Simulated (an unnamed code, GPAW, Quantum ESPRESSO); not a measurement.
# The (100) face of zinc-blende GaAs (slab Ga8As7): surface electronic structure, part 3 of 8

Wanted: the bands by layer, the work function or ionisation potential, and valence spectra of the (100) face of zinc-blende GaAs (slab Ga8As7).

unnamed code, Quantum ESPRESSO 7.5 and GPAW 26.7.0; DFT, PBE, plane-wave PAW, default files, scalar-relativistic (the session's first sound run).

So far, work function, upper face (eV): step 3 (relaxing the atoms) 4.71; step 4 (bands by layer) 4.72.

## (5) With spin–orbit coupling

This step: DFT, PBE, plane-wave PAW, default files, with spin-orbit coupling (unnamed code).

Spin–orbit coupling splits and shifts levels of heavy atoms, so the bands are solved again with spinors.

Input file input.yaml:

```yaml
crystal:
  lattice:
    - [3.9977696088, 0.0, 0.0]
    - [-3.9977696088, 3.9977696088, 0.0]
    - [0.0, 0.0, 32.78795]
  atoms:
    - { symbol: Ga, position: [1.0, 1.0, 0.8134402691] }
    - { symbol: As, position: [0.5, 1.0, 0.7641651212] }
    - { symbol: Ga, position: [1.0, 0.5, 0.7198984796] }
    - { symbol: As, position: [0.5, 0.5, 0.6752682572] }
    - { symbol: Ga, position: [1.0, 1.0, 0.6309299917] }
    - { symbol: As, position: [0.5, 1.0, 0.586216125] }
    - { symbol: Ga, position: [1.0, 0.5, 0.543108063] }
    - { symbol: As, position: [0.5, 0.5, 0.5] }
    - { symbol: Ga, position: [1.0, 1.0, 0.456891937] }
    - { symbol: As, position: [0.5, 1.0, 0.413783875] }
    - { symbol: Ga, position: [1.0, 0.5, 0.3690700083] }
    - { symbol: As, position: [0.5, 0.5, 0.3247317428] }
    - { symbol: Ga, position: [1.0, 1.0, 0.2801015204] }
    - { symbol: As, position: [0.5, 1.0, 0.2358348788] }
    - { symbol: Ga, position: [1.0, 0.5, 0.1865597309] }
kpoints:
  mp_grid: { grid: [14, 14, 1] }
  band_path:
    path:
      - [[0.5, 0.0, 0.0], [0.0, 0.0, 0.0], [0.0, 0.5, 0.0]]
      - [[0.5, 0.5, 0.0], [0.0, 0.0, 0.0], [0.5, -0.5, 0.0]]
    npoints: 15
scf:
  occupations: { method: fermi_dirac, width: 0.05 }
  n_extra_bands: 40
hamiltonian:
  xc: pbe
  pseudopotentials: { kind: paw_fr }
output:
  forces: true
  write_potential: true
  volumetric_format: []
  fatbands: true
magnetization:
  noncollinear: true
  spin_orbit: true
```

On the command line:

```bash
> dft run input.yaml --threads 4 --pin off --max-ram 14336MiB --backend cpu --events-out ev --progress --plain --runs-dir out
```

Numbers of over 12 decimals in the logs are rounded to 6 here.

What it wrote:

```text
scf.n_extra_bands = 40 over 209 filled bands (N_el = 209.0): the run solves 249 bands
Engine: dft, aarch64-unknown-linux-gnu
Pseudopotentials: kind: paw_fr
Pseudopotential: Ga, paw_fr, valence charge 13, recommended cutoff 420 eV (normal), Ga.paw#standard-fr
Pseudopotential: As, paw_fr, valence charge 15, recommended cutoff 420 eV (normal), As.paw#standard-fr
Functional definition: PBE
  parameter kappa = 0.804
  parameter beta = 0.066725
  exchange = pbe_x(kappa = kappa, mu = beta*pi^2/3)
  correlation = pbe_c(beta = beta)
non-collinear run that drives no moment, with spin-orbit: no starting moment large enough to seed its density (crystal.atoms[].spin), no starting occupations that ask for one, no magnetisation constraint and no magnetic field, so the semilocal B_xc is pinned to zero
Crystal: 15 atoms, lattice volume = 524.022 Å³
Basis set: ecut = 420 eV, 10261 PW (Γ), exchange–correlation on 54×80×450 points (8 copies of the dense FFT grid, shifted against one another)
Bands: 249, of which v1, the nominal top of the filled ones, is band 209 counted from 1 (208 counted from 0)
Symmetry: 8 space group operations + 8 with time reversal
Magnetic group: BNS 115.284 (UNI 944), of the structure as read, at distance tolerance 8.1e-5 Å
k-points: 36 of 196
Projection manifold: j_resolved (fully-relativistic pseudo-atomic orbitals)
Non-local potential: Ga, projectors of the file, l = 0: 2, l = 1: 4, l = 2: 6, l = 3: 2
Non-local potential: As, projectors of the file, l = 0: 2, l = 1: 4, l = 2: 6, l = 3: 2
PAW form: soft (Blöchl's): semilocal exchange-correlation on the pseudo side does not see the compensation charge
PAW one-centre angular grid: Ga, 590 points (default); XC on 64 Gauss nodes
PAW one-centre angular grid: As, 590 points (default); XC on 64 Gauss nodes
Initial density: superposition of atomic densities (neutral atoms: chi_scale 0, normalization atom)
Initial wavefunctions: pseudopotential atomic-orbital guess
Functional: x = pbe(κ = 0.804, μ = 0.219515), c = pbe(β = 0.066725)
SCF iter   1: F=—  HF=-64262.235267 eV  |F-HF|=—  |Δ(HF+E_count)|=         —  Δρ=2.80e-2  dr2=7.32e0  dr2_m=0.00e0 (ungated)  ethr=3.10e-3  |M|=0.00e0 ∫|m|=0.00e0 μB  |m|>n=0.0e0 m-floor=0.0e0 τ_xc=0.0e0  β_m=1.00  ⟨swp⟩=6.0  Hψ=37754  notcnv=0  defer=228
preconditioner: auto → LDOS  [metal: Δε(μ)=0.003 eV  Ē_g=13.706 eV  σ=0.050 eV  W_gap=0.01  n_scr=128 (ndim 8)  ℏωp=19.1 eV  f_vac=0.305  D(μ)=7.30/eV (n_scr^D=28)  β→1.0]
spin=Noncollinear: LDOS preconditioning applied to the charge; magnetization (m_x, m_y, m_z) channels mix plain (no charge-response kernel on spin).
SCF iter   2: F=—  HF=-64261.653782 eV  |F-HF|=—  |Δ(HF+E_count)|=   5.81e-1  Δρ=1.42e-2  dr2=2.73e0  dr2_m=0.00e0 (ungated)  ethr=3.10e-3  |M|=0.00e0 ∫|m|=0.00e0 μB  |m|>n=0.0e0 m-floor=0.0e0 τ_xc=0.0e0  β_m=0.88  ⟨swp⟩=2.9  Hψ=15903  notcnv=0  defer=1096
SCF iter   3: F=—  HF=-64261.225429 eV  |F-HF|=—  |Δ(HF+E_count)|=   4.28e-1  Δρ=8.51e-3  dr2=1.36e0  dr2_m=0.00e0 (ungated)  ethr=1.31e-3  |M|=0.00e0 ∫|m|=0.00e0 μB  |m|>n=0.0e0 m-floor=0.0e0 τ_xc=0.0e0  β_m=0.71  ⟨swp⟩=3.2  Hψ=15995  notcnv=0  defer=1096
SCF iter   4: F=—  HF=-64260.948328 eV  |F-HF|=—  |Δ(HF+E_count)|=   2.77e-1  Δρ=4.49e-3  dr2=7.21e-1  dr2_m=0.00e0 (ungated)  ethr=6.50e-4  |M|=0.00e0 ∫|m|=0.00e0 μB  |m|>n=0.0e0 m-floor=0.0e0 τ_xc=0.0e0  β_m=0.75  ⟨swp⟩=2.1  Hψ=15670  notcnv=0  defer=1110
SCF iter   5: F=—  HF=-64260.882743 eV  |F-HF|=—  |Δ(HF+E_count)|=   6.56e-2  Δρ=3.28e-3  dr2=2.67e-1  dr2_m=0.00e0 (ungated)  ethr=3.45e-4  |M|=0.00e0 ∫|m|=0.00e0 μB  |m|>n=0.0e0 m-floor=0.0e0 τ_xc=0.0e0  β_m=0.66  ⟨swp⟩=2.0  Hψ=9122  notcnv=0  defer=1110
SCF iter   6: F=—  HF=-64260.831099 eV  |F-HF|=—  |Δ(HF+E_count)|=   5.16e-2  Δρ=1.15e-3  dr2=4.12e-2  dr2_m=0.00e0 (ungated)  ethr=1.28e-4  |M|=0.00e0 ∫|m|=0.00e0 μB  |m|>n=0.0e0 m-floor=0.0e0 τ_xc=0.0e0  β_m=0.63  ⟨swp⟩=2.1  Hψ=13193  notcnv=0  defer=1110
SCF iter   7: F=—  HF=-64260.824908 eV  |F-HF|=—  |Δ(HF+E_count)|=   6.19e-3  Δρ=6.23e-4  dr2=5.50e-3  dr2_m=0.00e0 (ungated)  ethr=1.97e-5  |M|=0.00e0 ∫|m|=0.00e0 μB  |m|>n=0.0e0 m-floor=0.0e0 τ_xc=0.0e0  β_m=0.71  ⟨swp⟩=2.0  Hψ=15514  notcnv=0  defer=1110
SCF iter   8: F=—  HF=-64260.825813 eV  |F-HF|=—  |Δ(HF+E_count)|=   9.05e-4  Δρ=3.05e-4  dr2=1.50e-3  dr2_m=0.00e0 (ungated)  ethr=2.63e-6  |M|=0.00e0 ∫|m|=0.00e0 μB  |m|>n=0.0e0 m-floor=0.0e0 τ_xc=0.0e0  β_m=0.68  ⟨swp⟩=2.0  Hψ=12895  notcnv=0  defer=1110
SCF iter   9: F=—  HF=-64260.825878 eV  |F-HF|=—  |Δ(HF+E_count)|=   6.50e-5  Δρ=1.51e-4  dr2=4.67e-4  dr2_m=0.00e0 (ungated)  ethr=7.16e-7  |M|=0.00e0 ∫|m|=0.00e0 μB  |m|>n=0.0e0 m-floor=0.0e0 τ_xc=0.0e0  β_m=0.66  ⟨swp⟩=2.0  Hψ=12881  notcnv=0  defer=1110
SCF iter  10: F=—  HF=-64260.825856 eV  |F-HF|=—  |Δ(HF+E_count)|=   2.17e-5  Δρ=4.87e-5  dr2=7.89e-5  dr2_m=0.00e0 (ungated)  ethr=2.24e-7  |M|=0.00e0 ∫|m|=0.00e0 μB  |m|>n=0.0e0 m-floor=0.0e0 τ_xc=0.0e0  β_m=0.66  ⟨swp⟩=2.0  Hψ=15609  notcnv=0  defer=1110
SCF iter  11: F=—  HF=-64260.825908 eV  |F-HF|=—  |Δ(HF+E_count)|=   5.17e-5  Δρ=2.00e-5  dr2=7.81e-6  dr2_m=0.00e0 (ungated)  ethr=3.77e-8  |M|=0.00e0 ∫|m|=0.00e0 μB  |m|>n=0.0e0 m-floor=0.0e0 τ_xc=0.0e0  β_m=0.64  ⟨swp⟩=2.0  Hψ=13667  notcnv=0  defer=1110
SCF iter  12: F=—  HF=-64260.825908 eV  |F-HF|=—  |Δ(HF+E_count)|=   5.92e-8  Δρ=9.74e-6  dr2=8.44e-7  dr2_m=0.00e0 (ungated)  ethr=3.74e-9  |M|=0.00e0 ∫|m|=0.00e0 μB  |m|>n=0.0e0 m-floor=0.0e0 τ_xc=0.0e0  β_m=0.63  ⟨swp⟩=2.0  Hψ=12671  notcnv=0  defer=1110
SCF iter  13: F=-64260.825908 eV  HF=-64260.825908 eV  |F-HF|=9.46e-10  |Δ(HF+E_count)|=   1.21e-7  Δρ=3.09e-6  dr2=6.46e-8  dr2_m=0.00e0 (ungated)  ethr=4.78e-11  |M|=0.00e0 ∫|m|=0.00e0 μB  |m|>n=0.0e0 m-floor=0.0e0 τ_xc=0.0e0  ⟨swp⟩=16.0  Hψ=78187  notcnv=0
SCF 1 converged in 13 iterations: F = -64260.825908 eV  dr2 = 6.46e-8
[...]
NSCF: frozen V_eff on 62 k-points
```

It took 27 min on 4 threads of Arm Neoverse V2, shared host; peak memory 12 GiB.

The run was cut off at the time limit after its SCF cycle had converged; no result of it is taken.

(Continued in part 4 of 8.)

[Logs are printed without paths, hosts, clocks, repeated set-up lines and the standing remarks that a program may print on its own settings, such as how far it seeks lower states.]

[Hosts, paths, dates, database ids (printed as entryN), source tags and the programs' standing remarks are cut or masked in the printed files.]

[Maps of the electrostatic potential energy from the unnamed code leave out the sawtooth potential of an applied field or a dipole correction, so their vacuum need not be flat; work functions include it.]
